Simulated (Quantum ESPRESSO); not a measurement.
# TePb (Fm-3m): modes at Γ and the response to a field, part 2 of 4

Aim: the zone-centre modes of TePb (Fm-3m).

Quantum ESPRESSO 7.5; DFT PBE, scalar-relativistic, plane waves, PseudoDojo norm-conserving pseudopotentials.

So far. Step 2 (A first look): A gap of 0.74 eV opens on this mesh, so the crystal is taken as an insulator; the start stands at 2.2 GPa. Step 4 (Ground state): The cell stands at 0.009 GPa, close enough for phonons.

**5. Zone-centre response**

At q = 0 one unit cell holds all displacements; symmetry groups them into irreducible representations that are solved one by one. The response to a field gives ε∞ and the Born charges, which polar modes need.

The input, ph.in:

```
phonons
&inputph
   prefix = 'x'
   outdir = './tmp'
   fildyn = 'g.dyn'
   tr2_ph = 1.0d-18
   epsil = .true.
/
0.000000000000 0.000000000000 0.000000000000
```

Launch:

```console
$ OMP_NUM_THREADS=1 mpirun -n 4 ph.x -nk 4 -in ph.in > ph.out
```

Output:

```text
[banners, grids, parts of the stress and lines that vanish by symmetry left out]
[banner, memory and clock lines left out]
Program PHONON v.7.5

     ./tmp/x.save/

     IMPORTANT: XC functional enforced from input :
     Exchange-correlation= PBE
                           (   1   4   3   4   0   0   0)
     Any further DFT definition will be discarded
     Please, verify this is what you really want

     G-vector sticks info

     Reading collected, re-writing distributed wavefunctions in ./tmp/

     Number and degeneracy of irreps per q-point
       N         xq(1)         xq(2)         xq(3)   N irreps
       1   0.000000000   0.000000000   0.000000000       2
        3   3

     Calculation of q =    0.0000000   0.0000000   0.0000000

     phonons

     bravais-lattice index     =            2
     lattice parameter (alat)  =      12.4139  a.u.
     unit-cell volume          =     478.2653 (a.u.)^3
     number of atoms/cell      =            2
     number of atomic types    =            2
     kinetic-energy cut-off    =      90.0000  Ry
     charge density cut-off    =     360.0000  Ry
     convergence threshold     =      1.0E-18
     beta                      =       0.7000
     number of iterations used =            4
     Exchange-correlation= PBE
                           (   1   4   3   4   0   0   0)

     celldm(1)=   12.41394  celldm(2)=    0.00000  celldm(3)=    0.00000
     celldm(4)=    0.00000  celldm(5)=    0.00000  celldm(6)=    0.00000

     crystal axes: (cart. coord. in units of alat)
               a(1) = ( -0.5000  0.0000  0.5000 )
               a(2) = (  0.0000  0.5000  0.5000 )
               a(3) = ( -0.5000  0.5000  0.0000 )

     reciprocal axes: (cart. coord. in units 2 pi/alat)
               b(1) = ( -1.0000 -1.0000  1.0000 )
               b(2) = (  1.0000  1.0000  1.0000 )
               b(3) = ( -1.0000  1.0000 -1.0000 )

     Atoms inside the unit cell:

     Cartesian axes

     site n.  atom      mass           positions (alat units)
        1  Te    127.6000   tau(    1) = (   -0.50000    0.50000    0.50000  )
        2  Pb    207.2000   tau(    2) = (    0.00000    0.00000    0.00000  )

     Computing dynamical matrix for
                    q = (   0.0000000   0.0000000   0.0000000 )

     49 Sym.Ops. (with q -> -q+G )

     G cutoff = 1405.2772  (  55345 G-vectors)     FFT grid: ( 54, 54, 54)
     number of k points=    29
                       cart. coord. in units 2pi/alat
        k(    1) = (   0.0000000   0.0000000   0.0000000), wk =   0.0039062
        k(    2) = (  -0.1250000   0.1250000  -0.1250000), wk =   0.0312500
        k(    3) = (  -0.2500000   0.2500000  -0.2500000), wk =   0.0312500
        [... further k-points left out ...]

     PseudoPot. # 1 for Te read from file:
     ./pseudo/Te.upf
     Pseudo is Norm-conserving + core correction, Zval = 16.0
     Using radial grid of 1294 points,  6 beta functions with:
                l(1) =   0
                l(2) =   0
                l(3) =   1
                l(4) =   1
                l(5) =   2
                l(6) =   2

     PseudoPot. # 2 for Pb read from file:
     ./pseudo/Pb.upf
     Pseudo is Norm-conserving + core correction, Zval = 14.0
     Using radial grid of 1678 points,  6 beta functions with:
                l(1) =   0
                l(2) =   0
                l(3) =   1
                l(4) =   1
                l(5) =   2
                l(6) =   2

     Mode symmetry, O_h (m-3m)  point group:

     Electric field:
     Dielectric constant
     Born effective charges as d Force / d E

     Atomic displacements:
     There are    2 irreducible representations

     Representation     1      3 modes -  To be done

     Representation     2      3 modes -  To be done

     Alpha used in Ewald sum =   2.8000

     Electric Fields Calculation

      iter #   1   av.it.:   7.3
      thresh= 1.000E-02 alpha_mix =  0.700 |ddv_scf|^2 =  1.110E-07

      iter #   2   av.it.:  14.5
      thresh= 3.332E-05 alpha_mix =  0.700 |ddv_scf|^2 =  3.342E-08

      iter #   3   av.it.:  14.3
      thresh= 1.828E-05 alpha_mix =  0.700 |ddv_scf|^2 =  2.298E-09

      iter #   4   av.it.:  14.2
      thresh= 4.794E-06 alpha_mix =  0.700 |ddv_scf|^2 =  2.268E-10

      iter #   5   av.it.:  14.2
      thresh= 1.506E-06 alpha_mix =  0.700 |ddv_scf|^2 =  2.203E-11

      iter #   6   av.it.:  14.1
      thresh= 4.694E-07 alpha_mix =  0.700 |ddv_scf|^2 =  2.334E-14

      iter #   7   av.it.:  14.0
      thresh= 1.528E-08 alpha_mix =  0.700 |ddv_scf|^2 =  9.461E-16

      iter #   8   av.it.:  13.9
      thresh= 3.076E-09 alpha_mix =  0.700 |ddv_scf|^2 =  1.623E-17

      iter #   9   av.it.:  14.3
      thresh= 4.028E-10 alpha_mix =  0.700 |ddv_scf|^2 =  1.062E-19

     End of electric fields calculation

          Dielectric constant in cartesian axis

          (      26.647251103      -0.000000000       0.000000000 )
          (      -0.000000000      26.647251103       0.000000000 )
          (      -0.000000000       0.000000000      26.647251103 )

          Effective charges (d Force / dE) in cartesian axis without acoustic sum rule applied (asr)

           atom    1  Te    Mean Z*:       -5.65909
      Ex  (       -5.65909       -0.00000        0.00000 )
      Ey  (        0.00000       -5.65909       -0.00000 )
      Ez  (        0.00000       -0.00000       -5.65909 )
           atom    2  Pb    Mean Z*:        5.63968
      Ex  (        5.63968        0.00000        0.00000 )
      Ey  (        0.00000        5.63968       -0.00000 )
      Ez  (       -0.00000       -0.00000        5.63968 )

          Effective charges Sum: Mean:       -0.01941
             -0.01941        0.00000        0.00000
             -0.00000       -0.01941       -0.00000
              0.00000       -0.00000       -0.01941

          Effective charges (d Force / dE) in cartesian axis with asr applied:
           atom    1  Te    Mean Z*:       -5.64939
      E*x (       -5.64939       -0.00000        0.00000 )
      E*y (        0.00000       -5.64939       -0.00000 )
      E*z (        0.00000       -0.00000       -5.64939 )
           atom    2  Pb    Mean Z*:        5.64939
      E*x (        5.64939        0.00000       -0.00000 )
      E*y (       -0.00000        5.64939        0.00000 )
      E*z (       -0.00000        0.00000        5.64939 )

     Representation #   1 modes #   1   2   3

     Self-consistent Calculation

      iter #   1   av.it.:   8.0
      thresh= 1.000E-02 alpha_mix =  0.700 |ddv_scf|^2 =  1.030E-06

      iter #   2   av.it.:  14.4
      thresh= 1.015E-04 alpha_mix =  0.700 |ddv_scf|^2 =  6.582E-07

      iter #   3   av.it.:  14.0
      thresh= 8.113E-05 alpha_mix =  0.700 |ddv_scf|^2 =  7.034E-10

      iter #   4   av.it.:  14.3
      thresh= 2.652E-06 alpha_mix =  0.700 |ddv_scf|^2 =  5.935E-11

      iter #   5   av.it.:  14.8
      thresh= 7.704E-07 alpha_mix =  0.700 |ddv_scf|^2 =  3.786E-12

[...]
End of self-consistent calculation

     Convergence has been achieved

     Representation #   2 modes #   4   5   6

     Self-consistent Calculation

[...]
iter #   4   av.it.:  14.2
      thresh= 7.084E-06 alpha_mix =  0.700 |ddv_scf|^2 =  1.560E-10

      iter #   5   av.it.:  14.3
      thresh= 1.249E-06 alpha_mix =  0.700 |ddv_scf|^2 =  1.579E-12

      iter #   6   av.it.:  14.3
      thresh= 1.257E-07 alpha_mix =  0.700 |ddv_scf|^2 =  3.896E-14

      iter #   7   av.it.:  13.5
      thresh= 1.974E-08 alpha_mix =  0.700 |ddv_scf|^2 =  1.334E-15

      iter #   8   av.it.:  13.7
      thresh= 3.653E-09 alpha_mix =  0.700 |ddv_scf|^2 =  4.645E-17

      iter #   9   av.it.:  14.3
      thresh= 6.815E-10 alpha_mix =  0.700 |ddv_scf|^2 =  1.348E-18

      iter #  10   av.it.:  14.0
      thresh= 1.161E-10 alpha_mix =  0.700 |ddv_scf|^2 =  7.311E-21

     End of self-consistent calculation

     Convergence has been achieved

     Number of q in the star =    1
     List of q in the star:
          1   0.000000000   0.000000000   0.000000000

          Dielectric constant in cartesian axis

          (      26.647251103      -0.000000000       0.000000000 )
          (      -0.000000000      26.647251103       0.000000000 )
          (      -0.000000000       0.000000000      26.647251103 )

          Effective charges (d Force / dE) in cartesian axis without acoustic sum rule applied (asr)

           atom    1  Te    Mean Z*:       -5.65909
      Ex  (       -5.65909       -0.00000        0.00000 )
      Ey  (        0.00000       -5.65909       -0.00000 )
      Ez  (        0.00000       -0.00000       -5.65909 )
           atom    2  Pb    Mean Z*:        5.63968
      Ex  (        5.63968        0.00000        0.00000 )
      Ey  (        0.00000        5.63968       -0.00000 )
      Ez  (       -0.00000       -0.00000        5.63968 )

          Effective charges Sum: Mean:       -0.01941
             -0.01941        0.00000        0.00000
             -0.00000       -0.01941       -0.00000
              0.00000       -0.00000       -0.01941

          Effective charges (d Force / dE) in cartesian axis with asr applied:
           atom    1  Te    Mean Z*:       -5.64939
      E*x (       -5.64939       -0.00000        0.00000 )
      E*y (        0.00000       -5.64939       -0.00000 )
      E*z (        0.00000       -0.00000       -5.64939 )
           atom    2  Pb    Mean Z*:        5.64939
      E*x (        5.64939        0.00000       -0.00000 )
      E*y (       -0.00000        5.64939        0.00000 )
      E*z (       -0.00000        0.00000        5.64939 )

     Diagonalizing the dynamical matrix

     q = (    0.000000000   0.000000000   0.000000000 )

 **************************************************************************
     freq (    1) =      -0.025884 [THz] =      -0.863405 [cm-1]
     freq (    2) =      -0.025884 [THz] =      -0.863405 [cm-1]
     freq (    3) =      -0.025884 [THz] =      -0.863405 [cm-1]
     freq (    4) =       0.731615 [THz] =      24.404048 [cm-1]
     freq (    5) =       0.731615 [THz] =      24.404048 [cm-1]
     freq (    6) =       0.731615 [THz] =      24.404048 [cm-1]
 **************************************************************************

     Mode symmetry, O_h (m-3m)  point group:

     freq (   1-   3) =         -0.9  [cm-1]   --> T_1u G_15  G_4- I
     freq (   4-   6) =         24.4  [cm-1]   --> T_1u G_15  G_4- I
```

It took 9.6 min on 4 MPI ranks of Arm Neoverse V2, shared host; 38 min of CPU time.

Numbers from this step:

* miss of the charge sum rule: 0.01941 e
* largest acoustic frequency at the zone centre before the sum rule: -0.86 cm⁻¹
* highest optical zone-centre mode (no LO-TO term): 24.4 cm⁻¹
* lowest optical zone-centre mode: 24.4 cm⁻¹
* mean high-frequency dielectric constant: 26.65
* largest Born charge in size (third of the trace): 5.659 e

Born charge (rows field, columns displacement), before the sum rule (e), principal values of the symmetric part by kind of site:

| atom | atoms with these values | low | middle | high | mean |
| --- | --- | --- | --- | --- | --- |
| Te1 | 1 | -5.66 | -5.66 | -5.66 | -5.66 |
| Pb2 | 1 | 5.64 | 5.64 | 5.64 | 5.64 |

In full for Te1:

```
-5.66  0.00  0.00
 0.00 -5.66  0.00
 0.00  0.00 -5.66
```

High-frequency dielectric tensor:

```
26.65  0.00  0.00
 0.00 26.65  0.00
 0.00  0.00 26.65
```

The acoustic modes at Γ come out as far as 0.9 cm⁻¹ from zero, where they should vanish, a small numerical error; the Born charges miss their sum rule by 0.019 e, which is good.

**6. Modes with the sum rule**

A rigid shift of the crystal must cost nothing, but grids and finite bases break this; the acoustic sum rule is imposed before the matrix is diagonalised again. With Born charges the intensities follow, and the static dielectric tensor.

The input, dynmat.in:

```
&input
   fildyn = 'g.dyn'
   asr = 'simple'
   fileig = 'dynmat.eig'
   lperm = .true.
/
```

Launch:

```console
$ dynmat.x -in dynmat.in > dynmat.out
```

Output:

```text
[banner, memory and clock lines left out]
Program DYNMAT v.7.5

     Reading Dynamical Matrix from file g.dyn
     ...Force constants read
     ...epsilon and Z* read
     A direction for q was not specified:TO-LO splitting will be absent

     Polarizability (A^3 units)
     multiply by 0.104722 for Clausius-Mossotti correction
       144.644928   -0.000000   -0.000000
        -0.000000  144.644928    0.000000
         0.000000    0.000000  144.644928

     IR activities are in (D/A)^2/amu units

# mode   [cm-1]    [THz]      IR
    1      0.00    0.0000    0.0000
    2      0.00    0.0000    0.0000
    3      0.00    0.0000    0.0000
    4     24.40    0.7315    9.3243
    5     24.40    0.7315    9.3243
    6     24.40    0.7315    9.3243

Electronic dielectric permittivity tensor (relative, adimensional)
        26.647251   -0.000000   -0.000000
        -0.000000   26.647251    0.000000
         0.000000    0.000000   26.647251

 ... with zone-center polar mode contributions
       497.903051    0.000000    0.000000
         0.000000  497.903051    0.000000
         0.000000    0.000000  497.903051
```

Run time: 0.52 s. Hardware: 1 thread.

Read from the output:

- mean static dielectric constant: 497.9

Unit eigenvectors of the mass-weighted matrix after the sum rule; no LO-TO term. Modes at Γ, with each element's share of the kinetic energy:

| mode | frequency (cm⁻¹) | symmetry | Te % | Pb % |
| --- | --- | --- | --- | --- |
| 1 | 0.0 | acoustic | 38 | 62 |
| 2 | 0.0 | acoustic | 38 | 62 |
| 3 | 0.0 | acoustic | 38 | 62 |
| 4 | 24.4 | T1u | 62 | 38 |
| 5 | 24.4 | T1u | 62 | 38 |
| 6 | 24.4 | T1u | 62 | 38 |

Displacements in mode 5 (24.4 cm⁻¹), the largest set to 1:
```
Te1  0.00  0.00  1.00
Pb2  0.00  0.00 -0.62
```

Degenerate modes summed, no LO-TO term. Lines of the infrared spectrum (strongest = 100):

| position (cm⁻¹) | lines merged | label | IR intensity, relative |
| --- | --- | --- | --- |
| 24 | 3 | T1u | 100 |

Static dielectric tensor (ions relaxed, fixed cell):

```
497.9   0.0   0.0
  0.0 497.9   0.0
  0.0   0.0 497.9
```

The rule moves no optical mode by more than 0.1 cm⁻¹.

(Part 2 of 4 ends here.)

[Host names and launcher messages were left out of these logs when they were recorded.]

[Logs are printed without paths, hosts, clocks, repeated set-up lines and the standing remarks that a program may print on its own settings, such as how far it seeks lower states.]

[Hosts, paths, dates, database ids (printed as entryN), source tags and the programs' standing remarks are cut or masked in the printed files.]
